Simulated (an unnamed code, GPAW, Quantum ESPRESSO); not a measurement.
# Simulated XPS, UPS and emission spectra of TiS2, part 3 of 9

What would valence photoemission of TiS2 look like, and what sets its shape?

unnamed code, Quantum ESPRESSO 7.5 and GPAW 26.7.0; DFT, PBEsol, plane-wave PAW, default files, scalar-relativistic (the session's first sound run).

So far. Step 2 (The base run): At this lattice the functional leaves a pressure of -3.0 GPa, which narrows the bands against the functional's own equilibrium. At the Fermi level the DOS is 0.27 states/eV a cell, a small value.

## 5. The same cell in Quantum ESPRESSO

This step: DFT, PBEsol, plane waves, ultrasoft GBRV pseudopotentials, scalar-relativistic (Quantum ESPRESSO 7.5).

The main run's cell is run in Quantum ESPRESSO, with other potentials, to see which digits hang on the program.

Input file scf.in:

```
&control
  calculation = 'scf'
  prefix = 'pes'
  outdir = './tmp'
  pseudo_dir = './pp'
  tprnfor = .true.
  tstress = .true.
/
&system
  ibrav = 0
  nat = 9
  ntyp = 2
  ecutwfc = 40.0
  ecutrho = 200.0
  occupations = 'smearing'
  nbnd = 58
  smearing = 'fd'
  degauss = 0.00367
/
&electrons
  conv_thr = 5.4e-08
  mixing_beta = 0.5
  electron_maxstep = 120
/
ATOMIC_SPECIES
Ti 47.8670 ti_pbesol_v1.4.uspp.F.UPF
S 32.0600 s_pbesol_v1.4.uspp.F.UPF
CELL_PARAMETERS angstrom
 3.420530109 0.000000000 0.000000000
 -1.710265054 2.962265969 0.000000000
 0.000000000 0.000000000 20.182872000
ATOMIC_POSITIONS crystal
Ti 0.000000000 0.000000000 0.145561000
Ti 0.000000000 0.000000000 0.854439000
Ti 0.000000000 0.000000000 0.500000000
S 0.666666667 0.333333333 0.429805000
S 0.666666667 0.333333333 0.075568000
S 0.666666667 0.333333333 0.784249000
S 0.333333333 0.666666667 0.215751000
S 0.333333333 0.666666667 0.924432000
S 0.333333333 0.666666667 0.570195000
K_POINTS automatic
12 12 2 0 0 0
```

On the command line:

```sh
OMP_NUM_THREADS=1 mpirun -n 4 pw.x -nk 4 -in scf.in > scf.out
```

The log of the run:

```text
Program PWSCF v.7.5 starts

     This program is part of the open-source Quantum ESPRESSO suite
     for quantum simulation of materials; please cite
         "P. Giannozzi et al., J. Phys.:Condens. Matter 21 395502 (2009);
         "P. Giannozzi et al., J. Phys.:Condens. Matter 29 465901 (2017);
         "P. Giannozzi et al., J. Chem. Phys. 152 154105 (2020);
          URL
     in publications or presentations arising from this work. More details at

     Parallel version (MPI & OpenMP), running on       4 processor cores
     Number of MPI processes:                 4
     Threads/MPI process:                     1

     MPI processes distributed on     1 nodes
     287307 MiB available memory on the printing compute node when the environment starts

     Current dimensions of program PWSCF are:
     Max number of different atomic species (ntypx) = 10
     Max number of k-points (npk) =  40000
     Max angular momentum in pseudopotentials (lmaxx) =  4
     Message from routine setup:
     using ibrav=0 with symmetry is DISCOURAGED, use correct ibrav instead

     K-points division:     npool     =       4
     Subspace diagonalization in iterative solution of the eigenvalue problem:
     a serial algorithm will be used

     G-vector sticks info
     --------------------
     sticks:   dense  smooth     PW     G-vecs:    dense   smooth      PW
     Sum         583     463    139                66165    46995    7903

     Using Slab Decomposition

     bravais-lattice index     =            0
     lattice parameter (alat)  =       6.4639  a.u.
     unit-cell volume          =    1380.0570 (a.u.)^3
     number of atoms/cell      =            9
     number of atomic types    =            2
     number of electrons       =        72.00
     number of Kohn-Sham states=           58
     kinetic-energy cutoff     =      40.0000  Ry
     charge density cutoff     =     200.0000  Ry
     scf convergence threshold =      5.4E-08
     mixing beta               =       0.5000
     number of iterations used =            8  plain     mixing
     Exchange-correlation= SLA  PW   PSX  PSC
                           (   1   4  10   8   0   0   0)

     celldm(1)=   6.463865  celldm(2)=   0.000000  celldm(3)=   0.000000
     celldm(4)=   0.000000  celldm(5)=   0.000000  celldm(6)=   0.000000

     crystal axes: (cart. coord. in units of alat)
               a(1) = (   1.000000   0.000000   0.000000 )
               a(2) = (  -0.500000   0.866025   0.000000 )
               a(3) = (   0.000000   0.000000   5.900510 )

     reciprocal axes: (cart. coord. in units 2 pi/alat)
               b(1) = (  1.000000  0.577350 -0.000000 )
               b(2) = (  0.000000  1.154701  0.000000 )
               b(3) = (  0.000000 -0.000000  0.169477 )

     PseudoPot. # 1 for Ti read from file:
     ./pp/ti_pbesol_v1.4.uspp.F.UPF
     Pseudo is Ultrasoft + core correction, Zval = 12.0
     Generated by new atomic code, or converted to UPF format
     Using radial grid of  851 points,  6 beta functions with:
                l(1) =   0
                l(2) =   0
                l(3) =   1
                l(4) =   1
                l(5) =   2
                l(6) =   2
     Q(r) pseudized with  6 coefficients,  rinner =    1.000   1.000   1.000
                                                       1.000   1.000

     PseudoPot. # 2 for S  read from file:
     ./pp/s_pbesol_v1.4.uspp.F.UPF
     Pseudo is Ultrasoft + core correction, Zval =  6.0
     Generated by new atomic code, or converted to UPF format
     Using radial grid of  907 points,  6 beta functions with:
                l(1) =   0
                l(2) =   0
                l(3) =   1
                l(4) =   1
                l(5) =   2
                l(6) =   2
     Q(r) pseudized with  8 coefficients,  rinner =    1.300   1.300   1.300
                                                       1.300   1.300

     atomic species   valence    mass     pseudopotential
     Ti               12.00    47.86700     Ti( 1.00)
     S                 6.00    32.06000     S ( 1.00)

     12 Sym. Ops., with inversion, found

   Cartesian axes

     site n.     atom                  positions (alat units)
         1        Ti     tau(   1) = (   0.0000000   0.0000000   0.8588841  )
         2        Ti     tau(   2) = (   0.0000000   0.0000000   5.0416258  )
         3        Ti     tau(   3) = (   0.0000000   0.0000000   2.9502550  )
         4        S      tau(   4) = (   0.5000000   0.2886751   2.5360687  )
         5        S      tau(   5) = (   0.5000000   0.2886751   0.4458897  )
         6        S      tau(   6) = (   0.5000000   0.2886751   4.6274690  )
         7        S      tau(   7) = (  -0.0000000   0.5773503   1.2730409  )
         8        S      tau(   8) = (  -0.0000000   0.5773503   5.4546202  )
         9        S      tau(   9) = (  -0.0000000   0.5773503   3.3644413  )

     number of k points=    38  Fermi-Dirac smearing, width (Ry)=  0.0037
                       cart. coord. in units 2pi/alat
        k(    1) = (   0.0000000   0.0000000   0.0000000), wk =   0.0069444
        k(    2) = (   0.0000000   0.0000000  -0.0847384), wk =   0.0069444
        k(    3) = (   0.0000000   0.0962250   0.0000000), wk =   0.0416667
        k(    4) = (   0.0000000   0.0962250  -0.0847384), wk =   0.0416667
        k(    5) = (   0.0000000   0.1924501   0.0000000), wk =   0.0416667
        k(    6) = (   0.0000000   0.1924501  -0.0847384), wk =   0.0416667
        k(    7) = (   0.0000000   0.2886751   0.0000000), wk =   0.0416667
        k(    8) = (   0.0000000   0.2886751  -0.0847384), wk =   0.0416667
        k(    9) = (   0.0000000   0.3849002   0.0000000), wk =   0.0416667
        k(   10) = (   0.0000000   0.3849002  -0.0847384), wk =   0.0416667
        k(   11) = (   0.0000000   0.4811252   0.0000000), wk =   0.0416667
        k(   12) = (   0.0000000   0.4811252  -0.0847384), wk =   0.0416667
        k(   13) = (   0.0000000  -0.5773503   0.0000000), wk =   0.0208333
        k(   14) = (   0.0000000  -0.5773503  -0.0847384), wk =   0.0208333
        k(   15) = (   0.0833333   0.1443376   0.0000000), wk =   0.0416667
        k(   16) = (   0.0833333   0.1443376  -0.0847384), wk =   0.0416667
[...]
k(   31) = (   0.1666667   0.5773503   0.0000000), wk =   0.0416667
        k(   32) = (   0.1666667   0.5773503  -0.0847384), wk =   0.0416667
        k(   33) = (   0.2500000   0.4330127   0.0000000), wk =   0.0416667
        k(   34) = (   0.2500000   0.4330127  -0.0847384), wk =   0.0416667
[...]

     End of self-consistent calculation

          k = 0.0000 0.0000 0.0000 (  5957 PWs)   bands (ev):

   -51.8580 -51.8359 -51.8359 -28.1951 -28.1728 -28.1728 -28.1417 -28.1417
   -28.1219 -28.1219 -28.1219 -28.1219  -8.0024  -7.9158  -7.8664  -6.7805
    -6.6769  -6.5782   0.6485   1.0166   1.2757   2.8085   2.8085   2.8210
     2.8210   2.8229   2.8229   3.7824   4.1533   4.8369   5.5727   5.5727
     5.6080   5.6080   5.6304   5.6304   6.0114   6.0114   6.0216   6.0216
     6.0276   6.0276   6.5382   6.7354   6.9049   9.1858   9.1858   9.2293
     9.2293   9.2905   9.2905  11.2684  11.5720  11.7343  11.8508  12.1430
    12.7132  13.8909

          k = 0.0000 0.0000-0.0847 (  5968 PWs)   bands (ev):

   -51.8580 -51.8359 -51.8359 -28.1951 -28.1728 -28.1728 -28.1417 -28.1417
   -28.1219 -28.1219 -28.1219 -28.1219  -8.0021  -7.9172  -7.8653  -6.7821
    -6.6739  -6.5796   0.6589   0.9814   1.3045   2.8086   2.8086   2.8208
     2.8208   2.8230   2.8230   3.7116   4.2828   4.7645   5.5726   5.5726
     5.6084   5.6084   5.6301   5.6301   6.0114   6.0114   6.0216   6.0216
     6.0276   6.0276   6.6064   6.6652   6.9166   9.1864   9.1864   9.2282
     9.2282   9.2909   9.2909  11.3210  11.5767  11.7433  11.8362  11.9277
    13.2713  13.2943

          k = 0.0000 0.0962 0.0000 (  5927 PWs)   bands (ev):

   -51.8572 -51.8351 -51.8351 -28.1935 -28.1711 -28.1711 -28.1503 -28.1436
   -28.1306 -28.1306 -28.1239 -28.1239  -7.9215  -7.8354  -7.7864  -6.7515
[...]
13.0499  14.1076

          k = 0.0000 0.0962-0.0847 (  5962 PWs)   bands (ev):

[...]
13.4637  13.6282

          k = 0.0000 0.1925 0.0000 (  5925 PWs)   bands (ev):

[...]
13.6205  14.2308

          k = 0.0000 0.1925-0.0847 (  5934 PWs)   bands (ev):

[...]
13.6162  14.2876

          k = 0.0000 0.2887 0.0000 (  5915 PWs)   bands (ev):

[...]
13.6551  13.8384

          k = 0.0000 0.2887-0.0847 (  5928 PWs)   bands (ev):

[...]
13.7032  13.7857

          k = 0.0000 0.3849 0.0000 (  5895 PWs)   bands (ev):

[...]
13.2961  13.3937

          k = 0.0000 0.3849-0.0847 (  5920 PWs)   bands (ev):

[...]
13.3928  13.4372

          k = 0.0000 0.4811 0.0000 (  5882 PWs)   bands (ev):

[...]
12.6870  13.3828

          k = 0.0000 0.4811-0.0847 (  5868 PWs)   bands (ev):

[...]
12.7454  13.3156

          k = 0.0000-0.5774 0.0000 (  5862 PWs)   bands (ev):

[...]
12.3954  13.2373

          k = 0.0000-0.5774-0.0847 (  5828 PWs)   bands (ev):

[...]
12.4421  13.1251

          k = 0.0833 0.1443 0.0000 (  5943 PWs)   bands (ev):

[...]
k = 0.0833 0.1443-0.0847 (  5948 PWs)   bands (ev):

[...]
k = 0.0833 0.2406 0.0000 (  5936 PWs)   bands (ev):

[...]
k = 0.0833 0.2406-0.0847 (  5920 PWs)   bands (ev):

[...]
k = 0.0833 0.3368 0.0000 (  5904 PWs)   bands (ev):

[...]
k = 0.0833 0.3368-0.0847 (  5918 PWs)   bands (ev):

[...]
k = 0.0833 0.4330 0.0000 (  5879 PWs)   bands (ev):

[...]
k = 0.0833 0.4330-0.0847 (  5880 PWs)   bands (ev):

[...]
k = 0.0833 0.5292 0.0000 (  5871 PWs)   bands (ev):

[...]
k = 0.0833 0.5292-0.0847 (  5860 PWs)   bands (ev):

[...]
k = 0.1667 0.2887 0.0000 (  5915 PWs)   bands (ev):

[...]
k = 0.1667 0.2887-0.0847 (  5924 PWs)   bands (ev):

[...]
k = 0.1667 0.3849 0.0000 (  5894 PWs)   bands (ev):

[...]
k = 0.1667 0.3849-0.0847 (  5886 PWs)   bands (ev):

[...]
k = 0.1667 0.4811 0.0000 (  5872 PWs)   bands (ev):

[...]
k = 0.1667 0.4811-0.0847 (  5876 PWs)   bands (ev):

[...]
k = 0.1667 0.5774 0.0000 (  5870 PWs)   bands (ev):

[...]
13.4045  14.1125

          k = 0.1667 0.5774-0.0847 (  5880 PWs)   bands (ev):

[...]
13.5486  13.9486

          k = 0.2500 0.4330 0.0000 (  5855 PWs)   bands (ev):

[...]
14.0697  14.1505

          k = 0.2500 0.4330-0.0847 (  5866 PWs)   bands (ev):

[...]
13.7443  14.2162

          k = 0.2500 0.5292 0.0000 (  5886 PWs)   bands (ev):

[...]
13.8263  14.0356

          k = 0.2500 0.5292-0.0847 (  5878 PWs)   bands (ev):

[...]
13.8746  14.0377

          k = 0.3333 0.5774 0.0000 (  5880 PWs)   bands (ev):

[...]
8.8293   8.9868   8.9868  12.4589  13.1413  13.4705  13.4977  13.4977
    13.6299  13.6299

          k = 0.3333 0.5774-0.0847 (  5886 PWs)   bands (ev):

   -51.8447 -51.8226 -51.8226 -28.2300 -28.2300 -28.2106 -28.2106 -28.2104
   -28.2104 -28.1668 -28.1443 -28.1443  -6.2456  -6.2456  -6.2088  -6.2088
    -6.1914  -6.1914   1.3185   1.3185   1.4171   1.4171   1.4475   1.4608
     1.4608   1.5461   1.6199   2.8278   2.9576   3.0767   3.1213   3.1213
     3.2120   3.2120   3.3009   3.3009   6.6666   6.6738   6.6821   7.1171
     7.1171   7.1846   7.1846   7.2541   7.2541   8.7021   8.7021   8.8026
     8.8026   8.9988   8.9988  12.5088  12.9116  13.3420  13.3420  14.0003
    14.0003  14.0207

     the Fermi energy is     5.5699 ev

!    total energy              =    -502.38103679 Ry
     estimated scf accuracy    <       0.00000004 Ry
     smearing contrib. (-TS)   =      -0.00075486 Ry
     internal energy E=F+TS    =    -502.38028193 Ry

     The total energy is F=E-TS. E is the sum of the following terms:
     one-electron contribution =    -398.71556509 Ry
     hartree contribution      =     217.50812503 Ry
     xc contribution           =    -103.55140810 Ry
     ewald contribution        =    -217.62143377 Ry

     convergence has been achieved in  12 iterations

     negative rho (up, down):  4.120E-03 0.000E+00

     Forces acting on atoms (cartesian axes, Ry/au):

     atom    1 type  1   force =     0.00000000    0.00000000    0.00045523
     atom    2 type  1   force =    -0.00000000   -0.00000000   -0.00045523
     atom    3 type  1   force =    -0.00000000    0.00000000    0.00000000
     atom    4 type  2   force =     0.00000000   -0.00000000    0.01057504
     atom    5 type  2   force =     0.00000000    0.00000000    0.00774866
     atom    6 type  2   force =     0.00000000   -0.00000000    0.00961361
     atom    7 type  2   force =     0.00000000    0.00000000   -0.00961361
     atom    8 type  2   force =     0.00000000    0.00000000   -0.00774866
     atom    9 type  2   force =     0.00000000   -0.00000000   -0.01057504

     Total force =     0.023000     Total SCF correction =     0.000688

     Computing stress (Cartesian axis) and pressure

     negative rho (up, down):  4.120E-03 0.000E+00
          total   stress  (Ry/bohr**3)                   (kbar)     P=      -30.40
  -0.00024408   0.00000000   0.00000000          -35.91        0.00        0.00
   0.00000000  -0.00024408   0.00000000            0.00      -35.91        0.00
  -0.00000000  -0.00000000  -0.00013181           -0.00       -0.00      -19.39

     XML data file, charge density, pseudopotentials, collected wavefunctions

     Called by init_run:

     Called by electrons:

     Called by c_bands:

     Called by *egterg:

     Called by h_psi:

     General routines

     Parallel routines

=------------------------------------------------------------------------------=
   JOB DONE.
=------------------------------------------------------------------------------=
```

This step gave:

```yaml
free_energy: -6835.2422 eV
fermi_energy: 5.570 eV
pressure: -3.04 GPa
```

The run ends at a pressure of -3.04 GPa, with forces up to 0.27 eV/Å.

(Continued in part 4 of 9.)

[Logs are printed without paths, hosts, clocks, repeated set-up lines and the standing remarks that a program may print on its own settings, such as how far it seeks lower states.]

[Hosts, paths, dates, database ids (printed as entryN), source tags and the programs' standing remarks are cut or masked in the printed files.]

[Maps of the electrostatic potential energy from the unnamed code leave out the sawtooth potential of an applied field or a dipole correction, so their vacuum need not be flat; work functions include it.]

[Peak lists hold at most the 14 tallest peaks of each spectrum; further lines can be left out.]
